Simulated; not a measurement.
## A Hubbard U under G0W0: CdS (Greenockite)

Wanted: the sensitivity of G0W0 for CdS (Greenockite) to the U on Cd d.

Program: an electronic-structure code. Level of theory: G0W0 on a series of starts, plane waves, PAW. Results are calculated unless marked as measured.

**Experimental background.**

- Gap 2.44 eV: direct optical gap from Tauc plot of (alpha h nu)^2; UV-Vis diffuse reflectance, Tauc plot; powder (hydrothermally grown snowflake-like CdS powder, without cocatalyst) (“Electric double layer-mediated polarization field for optimizing photogenerated carrier dynamics and thermodynamics”, 2023, pmc:10275871).

- Gap 2.5963 ± 0.0002 eV: B gap, Gamma7c-Gamma7v, natural isotopic composition; exciton reflectance; bulk crystal (natural CdS) (quoted in “Isotope dependence of band-gap energy”, 2008, arxiv:0807.2152).

- Gap 2.5809 ± 0.0002 eV: A gap, Gamma7c-Gamma9v, natural isotopic composition; exciton reflectance; bulk crystal (natural CdS) (quoted in “Isotope dependence of band-gap energy”, 2008, arxiv:0807.2152).

Report form: the programs' logs are mostly left out.

## (1) The starting structure

The structure is hexagonal, space group P6_3mc (No. 186). Conventional cell: a = 4.137 Å, b = 4.137 Å, c = 6.714 Å, α = 90.00°, β = 90.00°, γ = 120.00°. Cd has 4 S at 2.52 to 2.53 Å nearest. Nearest to S lie 4 Cd at 2.52 to 2.53 Å. Farther neighbours and most contacts between anions are not listed.

The cell and positions come from the Crystallography Open Database and are kept as given unless a step says otherwise.

## (2) Start PBE

Now the one-shot GW correction: screening in the RPA, then the self-energy of the levels asked for. This step takes PAW set soft_1 files.

This step: G0W0 on PBE, plane waves, PAW; PAW set soft_1.

Input file input.yaml:

```yaml
crystal:
  lattice:
    - [4.137, 0.0, 0.0]
    - [-2.0685, 3.5827470955, 0.0]
    - [0.0, 0.0, 6.7144]
  atoms:
    - { symbol: Cd, position: [0.6666666667, 0.3333333333, 0.0] }
    - { symbol: Cd, position: [0.3333333333, 0.6666666667, 0.5] }
    - { symbol: S, position: [0.6666666667, 0.3333333333, 0.375] }
    - { symbol: S, position: [0.3333333333, 0.6666666667, 0.875] }
kpoints:
  mp_grid: { grid: [6, 6, 4] }
hamiltonian:
  xc: pbe
  pseudopotentials: { kind: paw, paw: { folder: soft_1 } }
scf:
  occupations: { method: fixed }
gw:
  n_empty_bands: 415
  ecut_chi: 150.0
  qp_bands: [v2, c2]
  qp_kpoints: band_edges
  screening: { model: contour_deformation }
```

Launch:

```
$ dft run input.yaml --threads 3 --pin off --max-ram 92160MiB --backend cuda --events-out ev --progress --plain --runs-dir out --devices 1 --max-vram 13GiB
```

It took 53 s on 1 × NVIDIA H100 80GB HBM3 (shared by 6 runs) with 3 threads of AMD EPYC 7R13 (Zen 3), shared host; peak memory 2.1 GiB.

Numbers from this step:

```
bands summed                                 : 441
RPA ε∞ on this mesh (eigenvalues)            : 6.249, 6.322, 6.322
plane waves in the screening matrix          : 391
q-points in the mesh                         : 144
G0W0 gap on the mesh                         : 2.046 eV
k of the valence top                         : 0, 0, 0
k of the conduction bottom                   : 0, 0, 0
starting gap on the mesh                     : 1.218 eV
Z at the valence top                         : 0.7507
Z at the conduction bottom                   : 0.7940
least direct G0W0 gap on the computed points : 2.046 eV
```

The gap on the mesh goes from 1.22 eV to 2.05 eV, a correction of +0.83 eV. Between the two edge states, bare exchange in place of the xc potential would open the gap by 6.48 eV, and correlation takes back 5.65 eV.

## (3) Start PBE+U(Cd-d,2)

A Hubbard term shifts the chosen shell in the start, and with it the screening and the orbitals.

This step: G0W0 on PBE+U, plane waves, PAW; PAW set soft_1.

Edit input.yaml of step 2 so:

```diff
@@ -14,2 +14,5 @@
   xc: pbe
+  hubbard:
+    projectors: ortho-atomic
+    sites: [{ species: Cd, l: d, u_eff: 2.0 }]
   pseudopotentials: { kind: paw, paw: { folder: soft_1 } }
```

Elapsed: 51 s, on 1 × NVIDIA H100 80GB HBM3 (shared by 6 runs) with 3 threads; peak memory 2.1 GiB.

Numbers from this step:

| Property | Result |
| --- | --- |
| bands summed | 441 |
| RPA ε∞ on this mesh (eigenvalues) | 6.055, 6.115, 6.115 |
| plane waves in the screening matrix | 391 |
| q-points in the mesh | 144 |
| G0W0 gap on the mesh | 2.095 eV |
| k of the valence top | 0, 0, 0 |
| k of the conduction bottom | 0, 0, 0 |
| starting gap on the mesh | 1.290 eV |
| Z at the valence top | 0.7524 |
| Z at the conduction bottom | 0.7966 |
| least direct G0W0 gap on the computed points | 2.095 eV |

Against the run with 6×6×4 mesh, 415 empty bands, screening to 150 eV, PAW set soft_1 files on PBE, the gap moves by +0.05 eV, while the start moved by +0.07 eV.

## (4) Start PBE+U(Cd-d,3)

Edit input.yaml of step 3 so:

```diff
@@ -16,3 +16,3 @@
     projectors: ortho-atomic
-    sites: [{ species: Cd, l: d, u_eff: 2.0 }]
+    sites: [{ species: Cd, l: d, u_eff: 3.0 }]
   pseudopotentials: { kind: paw, paw: { folder: soft_1 } }
```

Elapsed: 92 s, on 1 × NVIDIA H100 80GB HBM3 (shared by 6 runs) with 3 threads; peak memory 2.1 GiB; 2.4 min of CPU time.

Numbers from this step:

```
bands summed                                 : 441
RPA ε∞ on this mesh (eigenvalues)            : 5.978, 6.034, 6.034
plane waves in the screening matrix          : 391
G0W0 gap on the mesh                         : 2.119 eV
k of the valence top                         : 0, 0, 0
k of the conduction bottom                   : 0, 0, 0
starting gap on the mesh                     : 1.321 eV
least direct G0W0 gap on the computed points : 2.119 eV
```

Against the run with 6×6×4 mesh, 415 empty bands, screening to 150 eV, PAW set soft_1 files on PBE+U(Cd-d,2), the gap moves by +0.02 eV, while the start moved by +0.03 eV.

## (5) Start PBE+U(Cd-d,5)

Edit input.yaml of step 4 so:

```diff
@@ -16,3 +16,3 @@
     projectors: ortho-atomic
-    sites: [{ species: Cd, l: d, u_eff: 3.0 }]
+    sites: [{ species: Cd, l: d, u_eff: 5.0 }]
   pseudopotentials: { kind: paw, paw: { folder: soft_1 } }
```

It took 1.8 min on 1 × NVIDIA H100 80GB HBM3 (shared by 6 runs) with 3 threads; peak memory 2.1 GiB.

This step gave:

```yaml
bands_summed: 441
rpa_eps_infinity_on_this_mesh_eigenvalues: 5.852, 5.900, 5.900
plane_waves_in_the_screening_matrix: 391
g0w0_gap_on_the_mesh: 2.168 eV
k_of_the_valence_top: 0, 0, 0
k_of_the_conduction_bottom: 0, 0, 0
starting_gap_on_the_mesh: 1.375 eV
least_direct_g0w0_gap_on_the_computed_points: 2.168 eV
```

Against the run with 6×6×4 mesh, 415 empty bands, screening to 150 eV, PAW set soft_1 files on PBE+U(Cd-d,3), the gap moves by +0.05 eV, while the start moved by +0.05 eV.

## (6) The series

All with 6×6×4 mesh, 415 empty bands, screening to 150 eV, PAW set soft_1 files. Times are wall times on 1 × NVIDIA H100 80GB HBM3 (shared by 6 runs) with 3 threads of AMD EPYC 7R13 (Zen 3), shared host, good to a factor of about two.

| U on Cd d (eV) | starting gap (eV) | G0W0 gap (eV) | shift (eV) | mean RPA ε∞ | time |
| --- | --- | --- | --- | --- | --- |
| 0 | 1.22 | 2.05 | +0.83 | 6.30 | 53 s |
| 2 | 1.29 | 2.09 | +0.80 | 6.10 | 51 s |
| 3 | 1.32 | 2.12 | +0.80 | 6.02 | 92 s |
| 5 | 1.38 | 2.17 | +0.79 | 5.88 | 1.8 min |

## (7) Summary of results

- PBE: start 1.22 eV, G0W0 2.05 eV
- PBE+U(Cd-d,2): start 1.29 eV, G0W0 2.09 eV
- PBE+U(Cd-d,3): start 1.32 eV, G0W0 2.12 eV
- PBE+U(Cd-d,5): start 1.38 eV, G0W0 2.17 eV
- known limits: not at the basis limit; no spin-orbit coupling

From 0 to 5 eV the starting gap changes by +0.16 eV and the G0W0 gap by +0.12 eV, while the mean ε∞ goes from 6.30 to 5.88. The correction stays positive over the whole series, so no start here reproduces itself. Against experiment, by G0W0@PBE: the direct gap of 2.05 eV lies −0.39 eV from the measured 2.44 eV (direct, 2023); the direct gap of 2.05 eV lies −0.55 eV from the measured 2.5963 ± 0.0002 eV (exciton, quoted 2008); the direct gap of 2.05 eV lies −0.54 eV from the measured 2.5809 ± 0.0002 eV (exciton, quoted 2008). An exciton line or allowed optical edge lies below the quasiparticle gap by the binding energy; a forbidden edge can push the onset above it. The fundamental gap at the top of the series is 2.17 eV. These are gaps on a coarse mesh. The calculation has static nuclei and no excitons; a measured gap holds zero-point and thermal motion, which mostly lowers it. Against the values above the computed gap that would widen the miss. Too strong a screening could explain it: the start's gap is only 1.22 eV, and one shot does not repair that. Bands and cutoff are finite, so the gap is not at the basis limit. The miss can reach some tenths of an eV and take either sign; the mesh is an error of its own. The many-body steps are scalar-relativistic: spin-orbit coupling is not in them.

[Paths, hosts, dates, memory and timing lines, banners, echoed tables and standing remarks are left out of the program output.]

[Logs are printed without paths, hosts, clocks, repeated set-up lines and the standing remarks that a program may print on its own settings, such as how far it seeks lower states.]

[Runs of the session that timed out or met a known fault of the program may be left out.]

[Cells called generated may have been cut or substituted from an entry of the Crystallography Open Database or the Materials Project.]

[Hosts, paths, dates, database ids (printed as entryN), source tags and the programs' standing remarks are cut or masked in the printed files.]
